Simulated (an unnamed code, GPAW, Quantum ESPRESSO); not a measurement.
# Monolayer T-VSe2: surface electronic structure, part 3 of 8

How far below the vacuum do the levels of monolayer T-VSe2 lie, and where along the normal do they sit? The plain 1×1 cell leaves out the charge-density wave that the real sheet forms.

unnamed code, Quantum ESPRESSO 7.5 and GPAW 26.7.0; DFT, LDA, plane-wave PAW, default files, scalar-relativistic (the session's first sound run).

So far, work function, upper face (eV): step 3 (relaxing the atoms) 5.30.

## 4. Layer-resolved bands, DOS and potential (continued)

The intensity has structure finer than the step of the table below, so its rows give means over 1 eV, whole bins alone (the curve runs from -16.2 to 1.43 eV). Peaks (eV: height): Se K-beta valence -2.7: 100.0; Se K-beta valence, E along x -2.8: 92.7; Se K-beta valence, E along y -2.8: 92.7; Se K-beta valence, E along z -2.6: 115; Se L3-N1 -12.8: 99.9.

Shapes are the site's partial DOS without matrix elements, which overweights lines from ligand s bands. Intensity against emission energy less the core level's binding energy, zero at the Fermi level; means over each step; values in % of the unpolarised maximum:

```tsv
emission energy less the core level's binding energy (eV)	Se K-beta valence	Se K-beta valence, E along x	Se K-beta valence, E along y	Se K-beta valence, E along z	Se L3-N1	V L-alpha
-15	2.46	2.48	2.48	2.43	16.1	0.349
-14	3.35	3.42	3.42	3.22	43.8	1.07
-13	4.17	4.27	4.27	3.95	89.4	6.35
-12	4.42	4.48	4.48	4.30	58.2	3.84
-11	4.86	4.91	4.91	4.76	17.6	0.715
-10	6.06	6.15	6.15	5.89	7.49	0.470
-9	8.32	8.51	8.51	7.94	4.17	0.499
-8	12.5	13.0	13.0	11.6	2.75	0.681
-7	21.3	22.5	22.5	18.8	2.15	1.21
-6	40.2	43.0	43.0	34.6	2.38	5.24
-5	69.5	72.2	72.2	64.1	4.17	21.3
-4	89.3	86.7	86.7	94.4	4.60	32.9
-3	98.4	91.6	91.6	112	4.32	72.3
-2	92.5	84.2	84.2	109	3.87	55.7
-1	66.4	60.1	60.1	78.7	2.15	39.4
0	37.2	33.9	33.9	43.4	1.18	50.4
```

Window up to 6.1 eV. Shell moments, by row:

```tsv
element	shell	occupied states an atom	centre of occupied part (eV)	rms width of occupied part (eV)	centre up to the window's top (eV)	rms width up to the window's top (eV)
Se	4s	1.85	-12.25	2.5	-11.67	3.833
Se	4p	4.308	-3.167	1.714	-1.86	2.779
V	4s	0.4937	-9.45	4.725	-4.85	7.749
V	4p*	0.2421	-3.491	2.967	4.457	3.061
V	3d	3.909	-2.712	2.545	-0.1457	2.757
```

Table of broadened DOS, unweighted empty DOS by E, zero at the Fermi level; read off at these points:

```tsv
E (eV)	broadened DOS, unweighted empty DOS (states/eV/cell)
-0.93	1.9e-5
-0.72	8.7e-4
-0.53	0.0168
-0.42	0.0547
-0.23	0.324
-0.03	0.929
0.17	1.46
0.28	1.60
0.47	2.09
0.68	3.59
0.88	5.33
0.97	5.64
1.18	4.55
1.38	2.33
1.57	0.779
1.68	0.475
1.88	0.658
2.08	1.47
2.27	2.15
2.38	2.25
2.58	2.19
2.77	2.49
2.98	3.18
3.08	3.38
3.27	2.86
3.48	1.49
3.67	0.457
3.77	0.206
3.98	0.0292
4.17	0.0124
4.38	0.0523
4.47	0.0953
4.67	0.225
4.88	0.399
5.08	0.621
5.17	0.751
5.38	1.11
5.58	1.63
```

The spectra weight each projected shell by its atomic cross section (Dirac–Hartree–Slater) and angular factor, for linear light with the analyser at 10° from the polarisation. Broadening, on top of any smearing of the DOS itself: a Gaussian of 0.45 eV and a Lorentzian of 0.2 eV plus 0.03 times the binding energy (full widths), Fermi edge at 20 K. Each atom is damped by exp[−depth/(λ cos θ)], θ = 0° from the normal, λ from the universal curve. Curves are cut 10 eV under the photon energy, above any shell that the free atom's threshold puts out of reach, or at the lower edge of the window: 11.2 eV at 21.2 eV, 16.2 eV at 40.8 eV, 16.2 eV at 600 eV, 16.2 eV at 1486.7 eV and 16.2 eV at 8047.8 eV. A star in tables and legends marks shells that hold the states left over by the projection (1.1 % of the filled ones), a stand-in for orbitals that the files don't project on. Dipole terms alone, which is rough above 3 keV; no background, satellites or final-state effects.

How the area divides among the shells (%):

```tsv
shell	21.2 eV	40.8 eV	600 eV	1486.7 eV	8047.8 eV
Se 4s	0.0	5.7	31.4	41.4	72.1
Se 4p	86.0	20.5	51.3	53.8	26.1
V 4s	0.1	0.6	1.1	1.3	1.6
V 3d	13.9	73.2	15.9	3.4	0.1
```

Regions along c: top from 10.2 to 14.5 Å, middle from 8.4 to 9.6 Å.

States with weight above 0.08 nearest the zero at K of the zone, within the window kept, -5.8 to 2.8 eV (levels that the program groups as degenerate share a row):

```tsv
E (eV)	weight, total	weight, top	weight, middle	spin
-3.18	1.00	0.38	0.04	up
-3.17	1.00	0.38	0.04	down
-2.63	2.00	0.47	0.73	up
-2.59	2.00	0.48	0.72	down
0.54	1.00	0.02	0.77	up
0.77	1.00	0.02	0.76	down
0.81	2.00	0.16	1.48	up
1.00	2.00	0.16	1.48	down
2.50	2.00	0.27	1.20	up
2.61	2.00	0.27	1.21	down
```

States with weight above 0.08 nearest the zero at Γ of the zone, within the window kept, -5.8 to 2.8 eV (levels that the program groups as degenerate share a row):

```tsv
E (eV)	weight, total	weight, top	weight, middle	spin
-2.51	2.00	0.25	1.09	up
-2.43	2.00	0.26	1.07	down
-1.80	1.00	0.31	0.12	up
-1.80	1.00	0.31	0.12	down
-0.23	2.00	0.06	1.52	up
-0.02	2.00	0.06	1.52	down
0.09	1.00	0.13	0.50	up
0.30	1.00	0.13	0.50	down
0.82	2.00	0.74	0.09	down
0.83	2.00	0.74	0.09	up
```

States with weight above 0.08 nearest the zero at M of the zone, within the window kept, -5.8 to 2.8 eV (levels that the program groups as degenerate share a row):

```tsv
E (eV)	weight, total	weight, top	weight, middle	spin
-2.17	1.00	0.30	0.22	up
-2.17	1.00	0.30	0.22	down
-1.04	1.00	0.33	0.10	up
-1.04	1.00	0.33	0.10	down
-0.71	1.00	0.12	0.55	up
-0.54	1.00	0.12	0.55	down
0.63	1.00	0.00	0.93	up
0.84	1.00	0.00	0.93	down
1.10	1.00	0.03	0.82	up
1.33	1.00	0.03	0.82	down
```

The largest force component on a free atom is 0.063 eV/Å. The relaxation held a dispersion term that this run leaves out, so the two needn't agree; the term doesn't enter the levels. The work function differs by 0.06 eV from that of the relaxation's coarser mesh, a measure of the mesh error. At the Fermi level the DOS is 2.48 states/eV a cell, and on the broadened curves V 3d holds 80 % of the total there.

## 5. With PBEsol

This step: DFT, PBEsol, plane-wave PAW, default files, scalar-relativistic (unnamed code).

The run is repeated with PBEsol on the same cell, to see how much the levels hang on the functional.

Input file input.yaml:

```yaml
crystal:
  lattice:
    - [3.3550000002, 0.0, 0.0]
    - [-1.6775000001, 2.9055152298, 0.0]
    - [0.0, 0.0, 18.067]
  atoms:
    - { symbol: Se, position: [0.3333333333, 0.6666666667, 0.5838659681] }
    - { symbol: V, position: [0.0, 0.0, 0.5], spin: 2.0 }
    - { symbol: Se, position: [0.6666666667, 0.3333333333, 0.4161340319] }
magnetization:
  spin_polarized: true
kpoints:
  mp_grid: { grid: [12, 12, 1] }
scf:
  occupations: { method: fermi_dirac, width: 0.02 }
  n_extra_bands: 8
hamiltonian:
  xc: pbesol
  pseudopotentials: { kind: paw }
output:
  forces: true
  write_potential: true
  volumetric_format: []
  eigenstates:
    kpoints:
      - [0.33333333, 0.33333333, 0.0]
      - [0.31666667, 0.31666667, 0.0]
      - [0.3, 0.3, 0.0]
      - [0.28333333, 0.28333333, 0.0]
      - [0.26666667, 0.26666667, 0.0]
      - [0.25, 0.25, 0.0]
      # [... 40 more points ...]
      - [0.36666667, 0.26666667, 0.0]
      - [0.35, 0.3, 0.0]
    e_range: [-8.0, 6.0]
    unfold:
      supercell_matrix: [[1, 0, 0], [0, 1, 0], [0, 0, 1]]
      layers:
        axis: 3
        edges: [0.194736, 0.4371, 0.46679, 0.53321, 0.562899, 0.805264]
```

Launch:

```console
$ dft run input.yaml --threads 4 --pin off --max-ram 12288MiB --backend cpu --events-out ev --progress --plain --runs-dir out
```

Numbers of over 12 decimals in the logs are rounded to 6 here.

The log of the run:

```text
[...]
Crystal: 3 atoms, lattice volume = 176.117 Å³
Basis set: ecut = 420 eV, 3493 PW (Γ), exchange–correlation on 48×48×250 points (8 copies of the dense FFT grid, shifted against one another)
Bands: 31, of which v1, the nominal top of the filled ones, is band 23 counted from 1 (22 counted from 0)
Symmetry: 12 space group operations
[...]
k-points: 19 of 144
[...]
Starting moments: Σ|m| = 2 μB on 1 of 3 sites
[...]
SCF iter   1: F=—  HF=-13736.716472 eV  |F-HF|=—  |Δ(HF+E_count)|=         —  Δρ=3.90e-2 (↑3.90e-2 ↓1.83e-2)  dr2=1.89e0  dr2_m=1.12e0  M=0.669 μB ∫|m|=0.839 μB  β_m=0.30  ethr=3.10e-3  ⟨swp⟩=8.7  Hψ=5870  notcnv=0
[...]
SCF iter  10: F=-13735.762172 eV  HF=-13735.762172 eV  |F-HF|=1.31e-9  |Δ(HF+E_count)|=   1.49e-8  Δρ=2.41e-7 (↑2.41e-7 ↓1.75e-7)  dr2=1.42e-10  dr2_m=3.82e-11  M=0.712 μB ∫|m|=0.913 μB  ethr=2.40e-11  ⟨swp⟩=14.9  Hψ=8566  notcnv=0
SCF 1 converged in 10 iterations: F = -13735.762172 eV  dr2 = 1.42e-10
[...]
SCF converged after 10 iterations
Magnetization: 0.7119 μB (22.8559 up, 22.1441 down)
Absolute magnetization: 0.9101 μB (∫|ρ↑−ρ↓|, with the PAW one-centre terms)
[...]
Per-site moments (μB) at R_I (Å): [(-0.030928, 1.014436), (0.660328, 1.014436), (-0.030928, 1.014436)]
Free energy (F): -13735.762172 eV
[...]
Internal energy: -13735.760233 eV  (E = F + TS)
E sigma→0 (E₀):  -13735.761203 eV
Entropy (-TS):   -0.001939 eV (-0.646 meV/atom)
Fermi energy:    0.275034 eV
[...]
--- Forces (eV/Å), atoms counted from 1 ---
  atom   1  Se     0.00000000    -0.00000000     0.36394348
  atom   2  V      0.00000000     0.00000000     0.00000000
  atom   3  Se    -0.00000000     0.00000000    -0.36394348
  max |Σ_I F_I| component: 6.94e-18 eV/Å
--- Band table (eV; the first three rows and the last of 38) ---
  k-point 0 ↑: bands = [... 19 lower, -1.5992, -0.2257, -0.2257, 0.1072, 1.0515, 1.0515, 3.6614, 3.6614, ... 4 higher]
  k-point 1 ↑: bands = [... 19 lower, -1.3228, -0.5701, -0.4140, -0.0053, 0.9740, 1.1604, 3.1628, 3.5565, ... 4 higher]
  k-point 2 ↑: bands = [... 19 lower, -1.7141, -0.9986, -0.7581, -0.1438, 0.9734, 1.2650, 2.4518, 3.3697, ... 4 higher]
  k-point 18 ↓: bands = [... 19 lower, -2.9946, -2.3578, -2.3578, 1.2990, 1.4688, 1.4688, 2.9415, 2.9415, ... 4 higher]
```

It took 6.4 s on 4 threads of Intel Xeon Platinum 8488C (Sapphire Rapids), shared host; peak memory 0.67 GiB.

Numbers from this step:

```
free energy               : -13735.7622 eV
energy at zero smearing   : -13735.7612 eV
smearing term TS          : 0.001939 eV
Fermi energy              : 0.2750 eV
magnetization             : 0.7119 μB
absolute magnetization    : 0.9101 μB
site moments              : -0.03093, 0.6603, -0.03093 μB
work function, upper face : 5.089 eV
work function, lower face : 5.089 eV
```

A(k,E), total, spin up over k along the path and E. Zero: Fermi level.

Values in eV⁻¹, 12 rows by 16 columns, each cell a mean:
```
1.87 0.69 0.54 1.70 1.77 0.75 0.15 0.38 1.07 1.02 1.11 0.46 0.24 0.89 1.28 1.92
0.28 0.79 0.95 0.47 0.33 0.34 0.27 0.31 0.54 0.54 0.27 0.22 0.21 0.21 0.29 0.26
2.74 2.53 2.11 1.97 1.97 1.93 2.05 1.98 1.78 1.85 1.96 1.92 1.87 1.96 2.21 2.69
0.44 0.66 1.05 1.13 1.17 1.58 2.80 2.23 1.22 0.92 0.46 0.34 0.43 1.09 0.96 0.48
0.09 0.10 0.27 1.05 1.63 2.32 0.58 1.44 2.32 2.22 1.99 1.96 1.90 0.37 0.11 0.09
0.26 0.79 1.06 1.36 1.71 0.73 1.24 0.96 1.08 0.70 1.14 1.18 1.14 1.83 0.70 0.25
2.69 2.35 2.13 1.38 1.14 1.69 1.90 1.88 1.23 1.49 1.02 1.37 1.81 1.98 2.60 2.70
0.71 1.26 1.20 1.53 1.05 0.34 0.10 0.14 0.82 1.19 1.38 0.88 0.50 0.48 1.11 0.74
2.71 1.81 1.93 1.34 1.03 0.49 0.18 0.27 0.83 1.28 1.62 1.10 1.02 1.02 1.13 2.53
0.28 0.41 0.12 0.07 0.12 0.62 0.91 0.83 0.28 0.08 0.27 0.99 0.78 0.93 1.05 0.40
0.05 0.04 0.03 0.03 0.03 0.03 0.04 0.04 0.03 0.03 0.03 0.11 0.42 0.26 0.08 0.05
0.02 0.02 0.02 0.02 0.02 0.02 0.02 0.02 0.02 0.02 0.02 0.03 0.03 0.03 0.02 0.02
```
Columns: k along the path (Å⁻¹) from 0 to 2.95; rows upwards: E (eV) from -7.7 to 2.75.

Peaks of A(k,E) at the labelled points: for each region the eleven nearest the zero at most, each over 6 % of that point's highest, and the highest may be left out; weight and spread sum the levels within three half widths or 0.3 eV, so near peaks share levels. Peaks of the spectral function, the first 40 of 76 rows:

```tsv
point	weight on	E (eV)	A (1/eV)	weight near the peak	rms spread of levels (eV)
K	total	-4.66	15.2	6	0.051
K	total	-3.28	6.737	2	0.013
K	total	-2.72	9.591	4	0.061
K	total	0.28	4.03	3	0.14
K	total	0.56	7.031	3	0.14
K	total	1.18	7.468	3	0.08
K	total	2.36	7.067	2	0
K	total	2.66	7.066	4	0.151
K	top	-4.66	4.267	1.688	0.052
K	top	-3.28	2.509	0.765	0.013
K	top	-2.72	2.325	0.962	0.061
K	top	-2.68	2.328	0.962	0.061
K	top	0.56	0.562	0.189	0.095
K	top	1.2	0.543	0.179	0.056
K	top	2.36	0.963	0.275	0
K	top	2.66	0.924	0.536	0.151
K	middle	-4.68	2.786	1.081	0.05
K	middle	-3.28	0.435	0.087	0.013
K	middle	-2.72	3.407	1.438	0.061
K	middle	0.28	3.042	2.236	0.141
K	middle	0.56	5.169	2.236	0.141
K	middle	1.18	5.555	2.251	0.08
K	middle	2.36	4.239	1.194	0
K	middle	2.66	4.32	2.419	0.151
Γ	total	-2.64	7.537	4	0.115
Γ	total	-2.42	7.627	4	0.115
Γ	total	-1.88	6.722	2	0.003
Γ	total	-0.5	6.958	2	0
Γ	total	-0.16	4.455	1	0
Γ	total	0.18	7.447	2	0
Γ	total	0.52	5.757	5	0.103
Γ	total	0.76	12.94	5	0.103
Γ	top	-5.3	1.102	0.48	0.063
Γ	top	-5.24	1.11	0.48	0.063
Γ	top	-2.64	0.935	0.505	0.115
Γ	top	-2.42	1.045	0.505	0.115
Γ	top	-1.88	2.028	0.625	0.003
Γ	top	-0.16	0.515	0.128	0
Γ	top	0.76	4.58	1.605	0.072
Γ	middle	-5.3	1.802	0.776	0.063
```

From the Fermi level. The planar mean, electrostatic potential by z:

```tsv
z (Å)	planar mean, electrostatic potential (eV)
0.0	5.09
0.5	5.09
1.0	5.09
1.5	5.09
2.0	5.09
2.5	5.09
3.0	5.09
3.5	5.09
4.0	5.09
4.5	5.08
5.0	5.06
5.5	4.97
6.0	4.54
6.5	2.57
7.0	-2.92
7.5	-4.62
8.0	-5.46
8.5	-7.03
9.0	-8.61
9.5	-7.34
10.0	-5.59
10.5	-4.73
11.0	-3.36
11.5	1.85
12.0	4.43
12.5	4.94
13.0	5.06
13.5	5.08
14.0	5.09
14.5	5.09
15.0	5.09
15.5	5.09
16.0	5.09
16.5	5.09
17.0	5.09
17.5	5.09
```

Levels are drawn here with a half width of 0.1 eV, so heights of A(k,E) don't compare between steps with other widths.

The two runs compared:

```tsv
quantity	this run	base run	difference
work function, upper face (eV)	5.0894	5.359	-0.270
work function, lower face (eV)	5.0894	5.359	-0.270
```

One result that differs is the work function, upper face, 5.09 eV against 5.36 eV.

The cell carries a net spin moment of 0.71 μB and an absolute one of 0.91 μB.

(Continued in part 4 of 8.)

[Logs are printed without paths, hosts, clocks, repeated set-up lines and the standing remarks that a program may print on its own settings, such as how far it seeks lower states.]

[Hosts, paths, dates, database ids (printed as entryN), source tags and the programs' standing remarks are cut or masked in the printed files.]

[Maps of the electrostatic potential energy from the unnamed code leave out the sawtooth potential of an applied field or a dipole correction, so their vacuum need not be flat; work functions include it.]
